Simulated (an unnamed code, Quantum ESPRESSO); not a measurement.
# 1T-PbF2, 1 layer: response to a perpendicular field, part 4 of 6

How does 1T-PbF2, 1 layer respond to a gate-like field without added charge?

Quantum ESPRESSO 7.5; plane-wave DFT, vdW-DF-cx, GBRV ultrasoft pseudopotentials made under PBE; geometry and cross-check by the unnamed code with PAW datasets.

So far. Step 6 (SCF with pw.x: field 0.1 V/Å): The dipole goes from -0.0000 to 0.0193 e Å, 0.1930 e Å per V/Å. Step 7 (Electrostatic potential): The slope in the vacuum is 0.100 eV/Å for an applied 0.10 V/Å, as it should be.

## (8) Self-consistent run: field 0.2 V/Å

File f2.in:

```
&control
  prefix = 'f2'
  outdir = './out'
  pseudo_dir = './pseudo'
  calculation = 'scf'
  tprnfor = .true.
  tefield = .true.
  dipfield = .true.
/
&system
  ibrav = 0
  nat = 3
  ntyp = 2
  ecutwfc = 40
  ecutrho = 200
  input_dft = 'vdw-df-cx'
  occupations = 'smearing'
  smearing = 'fd'
  degauss = 0.004
  edir = 3
  emaxpos = 0.97
  eopreg = 0.04
  eamp = 0.00388938
/
&electrons
  conv_thr = 1e-09
  mixing_beta = 0.4
  electron_maxstep = 120
  mixing_mode = 'plain'
  startingpot = 'file'
/
ATOMIC_SPECIES
  F   18.9984  f_pbe_v1.4.uspp.F.UPF
  Pb  207.2000  pb_pbe_v1.uspp.F.UPF
CELL_PARAMETERS angstrom
  3.98434060467257 0.00000000000000 -0.00000000000000
  -1.99217030233629 3.45054018097630 -0.00000000000000
  -0.00000000000000 -0.00000000000000 19.35734462590000
ATOMIC_POSITIONS crystal
  F   0.666666666667 0.333333333333 0.448537859231
  Pb  -0.000000000000 -0.000000000000 0.499999372046
  F   0.333333333333 0.666666666667 0.551462768723
K_POINTS automatic
  12 12 1 0 0 0
```

Launch:

```bash
cp -r out/f0.save out/f2.save
OMP_NUM_THREADS=1 mpirun -n 4 pw.x -nk 4 -in f2.in > f2.out
```

Log:

```text
[banner, memory and clock lines left out]
Program PWSCF v.7.5 starts
[...]
number of electrons       =        28.00
     number of Kohn-Sham states=           18
     kinetic-energy cutoff     =      40.0000  Ry
     charge density cutoff     =     200.0000  Ry
[...]
number of k points=    74  Fermi-Dirac smearing, width (Ry)=  0.0040
[...]
Dense  grid:    85629 G-vectors     FFT dimensions: (  36,  36, 180)
[...]
The initial density is read from file :
[...]
negative rho (up, down):  1.841E-02 0.000E+00
[...]
Starting wfcs are   17 randomized atomic wfcs +    1 random wfcs
[...]
negative rho (up, down):  1.831E-02 0.000E+00
[...]
estimated scf accuracy    <       0.00302322 Ry
[...]
negative rho (up, down):  1.827E-02 0.000E+00
[...]
estimated scf accuracy    <       0.00186280 Ry
[...]
negative rho (up, down):  1.825E-02 0.000E+00
[...]
estimated scf accuracy    <       0.00000998 Ry
[...]
negative rho (up, down):  1.832E-02 0.000E+00
[...]
estimated scf accuracy    <       0.00000220 Ry
[...]
negative rho (up, down):  1.838E-02 0.000E+00
[...]
estimated scf accuracy    <       0.00000042 Ry
[...]
negative rho (up, down):  1.840E-02 0.000E+00
[...]
estimated scf accuracy    <       0.00000004 Ry
[...]
negative rho (up, down):  1.841E-02 0.000E+00
[...]
estimated scf accuracy    <       0.00000001 Ry
[...]
negative rho (up, down):  1.841E-02 0.000E+00
[...]
estimated scf accuracy    <          1.2E-09 Ry
[...]
negative rho (up, down):  1.841E-02 0.000E+00
[...]
Computed dipole along edir(3) :
        Dipole                0.0729 Ry au,          0.1853 Debye
        Dipole field          0.0005 Ry au,
        E field amplitude [Ha a.u.]:  3.8894E-03
        Potential amp.        0.2373 Ry
        Total length         35.1169 bohr
[...]
the Fermi energy is    -2.6658 ev
!    total energy              =    -261.05038058 Ry
     estimated scf accuracy    <          1.6E-10 Ry
     smearing contrib. (-TS)   =      -0.00000000 Ry
     internal energy E=F+TS    =    -261.05038058 Ry
[...]
one-electron contribution =    -966.00476173 Ry
     hartree contribution      =     492.42656025 Ry
     xc contribution           =     -81.50615980 Ry
     ewald contribution        =     294.03451068 Ry
     electric field correction =      -0.00052999 Ry
     convergence has been achieved in   9 iterations
     negative rho (up, down):  1.841E-02 0.000E+00
[...]
Total force =     0.008827     Total SCF correction =     0.000070
[...]
```

This step gave:

* free energy: -3551.7714 eV
* Fermi energy: -2.666 eV
* dipole along the normal: 0.03858 e·Å
* valence top, on the run's zero: -4.653 eV
* conduction bottom, on the run's zero: -1.198 eV
* gap by band count: 3.455 eV

The dipole goes from -0.0000 to 0.0386 e Å, 0.1929 e Å per V/Å.

## (9) Potential by pp.x

File f2.pot.in:

```
&inputpp
  prefix = 'f2'
  outdir = './out'
  filplot = 'f2.pot.dat'
  plot_num = 11
/
```

Launch:

```bash
OMP_NUM_THREADS=1 mpirun -n 4 pp.x -in f2.pot.in > f2.pot.out
```

Numbers from this step:

- slope of the potential above: 0.2000 eV/Å
- upper vacuum line continued to the top atoms, over the valence top: 7.063 eV
- slope of the potential below: 0.2000 eV/Å
- lower vacuum line continued to the bottom atoms, over the valence top: 7.172 eV

The slope in the vacuum is 0.200 eV/Å for an applied 0.20 V/Å, as it should be.

## (10) Bands along a path: field 0.2 V/Å

File f2.bands.in:

```
&control
  prefix = 'f2.bands'
  outdir = './out'
  pseudo_dir = './pseudo'
  calculation = 'bands'
  tefield = .true.
  dipfield = .true.
/
&system
  ibrav = 0
  nat = 3
  ntyp = 2
  ecutwfc = 40
  ecutrho = 200
  input_dft = 'vdw-df-cx'
  occupations = 'smearing'
  smearing = 'fd'
  degauss = 0.004
  edir = 3
  emaxpos = 0.97
  eopreg = 0.04
  eamp = 0.00388938
  nbnd = 20
/
&electrons
  conv_thr = 1e-07
  mixing_beta = 0.4
  electron_maxstep = 120
  mixing_mode = 'local-TF'
/
ATOMIC_SPECIES
  F   18.9984  f_pbe_v1.4.uspp.F.UPF
  Pb  207.2000  pb_pbe_v1.uspp.F.UPF
CELL_PARAMETERS angstrom
  3.98434060467257 0.00000000000000 -0.00000000000000
  -1.99217030233629 3.45054018097630 -0.00000000000000
  -0.00000000000000 -0.00000000000000 19.35734462590000
ATOMIC_POSITIONS crystal
  F   0.666666666667 0.333333333333 0.448537859231
  Pb  -0.000000000000 -0.000000000000 0.499999372046
  F   0.333333333333 0.666666666667 0.551462768723
K_POINTS crystal_b
4
  0.0000000000 0.0000000000 0.0000000000 14
  0.5000000000 0.0000000000 0.0000000000 14
  0.3333333333 0.3333333333 0.0000000000 14
  0.0000000000 0.0000000000 0.0000000000 1
```

Launch:

```bash
cp -r out/f2.save out/f2.bands.save
cp out/f2.xml out/f2.bands.xml
OMP_NUM_THREADS=1 mpirun -n 4 pw.x -nk 4 -in f2.bands.in > f2.bands.out
```

Log:

```text
[banner, memory and clock lines left out]
Program PWSCF v.7.5 starts
[citation notice left out]

[...]
bravais-lattice index     =            0
     lattice parameter (alat)  =       7.5293  a.u.
     unit-cell volume          =    1795.9156 (a.u.)^3
     number of atoms/cell      =            3
     number of atomic types    =            2
     number of electrons       =        28.00
     number of Kohn-Sham states=           20
     kinetic-energy cutoff     =      40.0000  Ry
     charge density cutoff     =     200.0000  Ry
     Exchange-correlation= VDW-DF-CX
                           (   1   4  27   0   1   0   0)

[...]
PseudoPot. # 1 for F  read from file:
     ./pseudo/f_pbe_v1.4.uspp.F.UPF
     Pseudo is Ultrasoft, Zval =  7.0
     Generated by new atomic code, or converted to UPF format
     Using radial grid of  799 points,  4 beta functions with:
                l(1) =   0
                l(2) =   0
                l(3) =   1
                l(4) =   1
     Q(r) pseudized with  8 coefficients,  rinner =    0.950   0.950   0.950

     PseudoPot. # 2 for Pb read from file:
     ./pseudo/pb_pbe_v1.uspp.F.UPF
     Pseudo is Ultrasoft + core correction, Zval = 14.0
     Generated by new atomic code, or converted to UPF format
     Using radial grid of  899 points,  6 beta functions with:
                l(1) =   0
                l(2) =   0
                l(3) =   1
                l(4) =   1
                l(5) =   2
                l(6) =   2
     Q(r) pseudized with  6 coefficients,  rinner =    1.000   1.000   1.000
                                                       1.000   1.000

     atomic species   valence    mass     pseudopotential
     F                 7.00    18.99840     F ( 1.00)
     Pb               14.00   207.20000     Pb( 1.00)

     No symmetry found

[...]
number of k points=    43  Fermi-Dirac smearing, width (Ry)=  0.0040
[...]
Dense  grid:    85629 G-vectors     FFT dimensions: (  36,  36, 180)

     Smooth grid:    61323 G-vectors     FFT dimensions: (  32,  32, 150)

     Check: negative core charge=   -0.000004

     The potential is recalculated from file :
     ./out/f2.bands.save/charge-density

     negative rho (up, down):  1.841E-02 0.000E+00

     %%%%%%%%%%%%%%%%%%%%%%%%%%%%%%%%%%%%%%%%%%%%%%%%%%%%%%%%%%%%%%%%%%%%%%%%
     %                                                                      %
     % You are using vdW-DF, which was implemented by the Thonhauser group. %
     % possible and the two reviews that describe the various versions:     %
     %                                                                      %
     %                                                                      %
     % If you are calculating stress with vdW-DF, please also cite:         %
     %                                                                      %
     %                                                                      %
     %%%%%%%%%%%%%%%%%%%%%%%%%%%%%%%%%%%%%%%%%%%%%%%%%%%%%%%%%%%%%%%%%%%%%%%%

     %%%%%%%%%%%%%%%%%%%%%%%%%%%%%%%%%%%%%%%%%%%%%%%%%%%%%%%%%%%%%%%%%%%%%%%%
     %                                                                      %
     %  vdW-DF NEWS:                                                        %
     %                                                                      %
     %  * vdW-DF3 is now available. DOI: 10.1021/acs.jctc.0c00471           %
     %    use with input_dft = 'vdW-DF3-opt1' or 'vdW-DF3-opt2'             %
     %                                                                      %
     %  * Unscreened and range-separated hybrid vdW-DF-cx functionals       %
     %    DOI: 10.1063/1.4986522 and 10.1088/1361-648X/ac2ad2               %
     %    use with input_dft = 'vdW-DF-cx0'    and 'vdW-DF-ahcx'            %
     %  * Unscreened and range-separated hybrid vdW-DF2-b86r functionals    %
     %    DOI: 10.1063/1.4986522 and DOI: 10.1103/PhysRevX.12.041003        %
     %    use with input_dft = 'vdW-DF2-br0' and 'vdW-DF2-ahbr'             %
     %                                                                      %
     %%%%%%%%%%%%%%%%%%%%%%%%%%%%%%%%%%%%%%%%%%%%%%%%%%%%%%%%%%%%%%%%%%%%%%%%

     Adding external electric field

     Computed dipole along edir(3) :
        Dipole                0.0729 Ry au,          0.1853 Debye
        Dipole field          0.0005 Ry au,

        E field amplitude [Ha a.u.]:  3.8894E-03
        Potential amp.        0.2373 Ry
        Total length         35.1169 bohr

     Starting wfcs are   17 randomized atomic wfcs +    3 random wfcs

     Band Structure Calculation
     Davidson diagonalization with overlap

     ethr =  3.57E-10,  avg # of iterations = 59.7

     End of band structure calculation

          k = 0.0000 0.0000 0.0000 (  7663 PWs)   bands (ev):

   -25.4476 -25.0964 -19.5204 -19.4798 -19.4798 -19.4418 -19.4418 -10.3188
    -6.9435  -6.9435  -6.7493  -6.7493  -6.4372  -5.9970  -1.1981   0.6292
     1.5269   2.1033   2.8364   2.8364

          k = 0.0357 0.0206 0.0000 (  7681 PWs)   bands (ev):

   -25.4458 -25.0978 -19.5202 -19.4798 -19.4779 -19.4411 -19.4408 -10.3298
    -6.9647  -6.9627  -6.7456  -6.7340  -6.4296  -5.9813  -1.1798   0.6445
     1.5360   2.1118   2.7872   2.8431

[...]
```

Band numbers count within the set of bands kept for display. Electronic bands along the path, in eV, zero at the highest filled level of the SCF mesh; v1 is the highest filled band, c1 the lowest empty one:

```csv
point,v4,v3,v2,v1,c1,c2,c3,c4
Γ,-2.10,-2.10,-1.78,-1.34,3.45,5.28,6.18,6.76
halfway,-2.01,-1.89,-1.67,-0.73,4.17,5.72,6.15,7.08
M,-1.94,-1.81,-1.68,-0.16,4.51,5.68,7.96,8.28
halfway,-2.22,-1.72,-1.64,-0.08,4.93,5.73,7.24,8.54
K,-2.44,-1.67,-1.61,0.00,5.44,6.17,6.17,9.22
halfway,-2.11,-1.84,-1.65,-0.58,4.40,5.63,6.38,7.31
Γ,-2.10,-2.10,-1.78,-1.34,3.45,5.28,6.18,6.76
```

Upper empty bands that drop with the field can be states of the vacuum, held by the sawtooth; they depend on the cell's width.

Along this path the valence top lies at K and the conduction bottom at Γ.

## (11) SCF with pw.x: field 0.4 V/Å

f3.in, as its differences from the input of step 8:

```diff
@@ -1,3 +1,3 @@
 &control
-  prefix = 'f2'
+  prefix = 'f3'
   outdir = './out'
@@ -22,3 +22,3 @@
   eopreg = 0.04
-  eamp = 0.00388938
+  eamp = 0.00777876
 /
```

Launch:

```bash
cp -r out/f0.save out/f3.save
OMP_NUM_THREADS=1 mpirun -n 4 pw.x -nk 4 -in f3.in > f3.out
```

Log:

```text
[banner, memory and clock lines left out]
Program PWSCF v.7.5 starts
[...]
number of electrons       =        28.00
     number of Kohn-Sham states=           18
     kinetic-energy cutoff     =      40.0000  Ry
     charge density cutoff     =     200.0000  Ry
[...]
number of k points=    74  Fermi-Dirac smearing, width (Ry)=  0.0040
[...]
Dense  grid:    85629 G-vectors     FFT dimensions: (  36,  36, 180)
[...]
The initial density is read from file :
[...]
negative rho (up, down):  1.841E-02 0.000E+00
[...]
Starting wfcs are   17 randomized atomic wfcs +    1 random wfcs
[...]
negative rho (up, down):  1.830E-02 0.000E+00
[...]
estimated scf accuracy    <       0.01220786 Ry
[...]
negative rho (up, down):  1.827E-02 0.000E+00
[...]
estimated scf accuracy    <       0.00752299 Ry
[...]
negative rho (up, down):  1.824E-02 0.000E+00
[...]
estimated scf accuracy    <       0.00003550 Ry
[...]
negative rho (up, down):  1.833E-02 0.000E+00
[...]
estimated scf accuracy    <       0.00000678 Ry
[...]
negative rho (up, down):  1.837E-02 0.000E+00
[...]
estimated scf accuracy    <       0.00000052 Ry
[...]
negative rho (up, down):  1.838E-02 0.000E+00
[...]
estimated scf accuracy    <       0.00000012 Ry
[...]
negative rho (up, down):  1.841E-02 0.000E+00
[...]
estimated scf accuracy    <       0.00000003 Ry
[...]
negative rho (up, down):  1.841E-02 0.000E+00
[...]
estimated scf accuracy    <          8.2E-09 Ry
[...]
negative rho (up, down):  1.841E-02 0.000E+00
[...]
Computed dipole along edir(3) :
        Dipole                0.1460 Ry au,          0.3710 Debye
        Dipole field          0.0010 Ry au,
        E field amplitude [Ha a.u.]:  7.7788E-03
        Potential amp.        0.4746 Ry
        Total length         35.1169 bohr
[...]
the Fermi energy is    -3.2146 ev
!    total energy              =    -261.05123201 Ry
     estimated scf accuracy    <          5.6E-11 Ry
     smearing contrib. (-TS)   =      -0.00000000 Ry
     internal energy E=F+TS    =    -261.05123201 Ry
[...]
one-electron contribution =    -965.99673640 Ry
     hartree contribution      =     492.41884783 Ry
     xc contribution           =     -81.50573232 Ry
     ewald contribution        =     294.03451068 Ry
     electric field correction =      -0.00212180 Ry
     convergence has been achieved in   9 iterations
     negative rho (up, down):  1.841E-02 0.000E+00
[...]
Total force =     0.014612     Total SCF correction =     0.000029
[...]
```

Numbers from this step:

| Quantity | Value |
| --- | --- |
| free energy | -3551.7830 eV |
| Fermi energy | -3.215 eV |
| dipole along the normal | 0.07724 e·Å |
| valence top, on the run's zero | -4.622 eV |
| conduction bottom, on the run's zero | -1.193 eV |
| gap by band count | 3.429 eV |

The dipole goes from -0.0000 to 0.0772 e Å, 0.1931 e Å per V/Å.

## (12) Potential by pp.x

File f3.pot.in:

```
&inputpp
  prefix = 'f3'
  outdir = './out'
  filplot = 'f3.pot.dat'
  plot_num = 11
/
```

Launch:

```bash
OMP_NUM_THREADS=1 mpirun -n 4 pp.x -in f3.pot.in > f3.pot.out
```

Read from the output:

```
slope of the potential above                                          : 0.4000 eV/Å
upper vacuum line continued to the top atoms, over the valence top    : 7.011 eV
slope of the potential below                                          : 0.4000 eV/Å
lower vacuum line continued to the bottom atoms, over the valence top : 7.231 eV
```

The slope in the vacuum is 0.400 eV/Å for an applied 0.40 V/Å, as it should be.

Each curve counts from the valence top of its own run.

The runs together. Table of potential energy by z:

```csv
z (Å),potential at 0 V/Å (eV),potential at 0.1 V/Å (eV),potential at 0.2 V/Å (eV),potential at 0.4 V/Å (eV)
0,7.12,6.70,6.28,5.44
1,7.12,6.38,5.64,4.16
2,7.12,6.48,5.84,4.56
3,7.12,6.58,6.04,4.96
4,7.12,6.68,6.24,5.36
5,7.12,6.78,6.44,5.76
6,7.11,6.87,6.63,6.16
7,7.07,6.93,6.79,6.51
8,5.81,5.75,5.70,5.58
9,-4.54,-4.55,-4.56,-4.58
10,-7.49,-7.49,-7.48,-7.47
11,2.17,2.20,2.24,2.31
12,6.98,7.09,7.20,7.42
13,7.11,7.32,7.52,7.94
14,7.12,7.42,7.73,8.34
15,7.12,7.52,7.93,8.74
16,7.12,7.62,8.13,9.14
17,7.12,7.72,8.33,9.54
18,7.12,7.82,8.53,9.94
19,7.12,7.44,7.76,8.40
```

(Part 4 of 6 ends here.)

[Logs are printed without paths, hosts, clocks, repeated set-up lines and the standing remarks that a program may print on its own settings, such as how far it seeks lower states.]

[Hosts, paths, dates, database ids (printed as entryN), source tags and the programs' standing remarks are cut or masked in the printed files.]

[Maps of the electrostatic potential energy from the unnamed code leave out the sawtooth potential of an applied field or a dipole correction, so their vacuum need not be flat; planar profiles and work functions include it.]
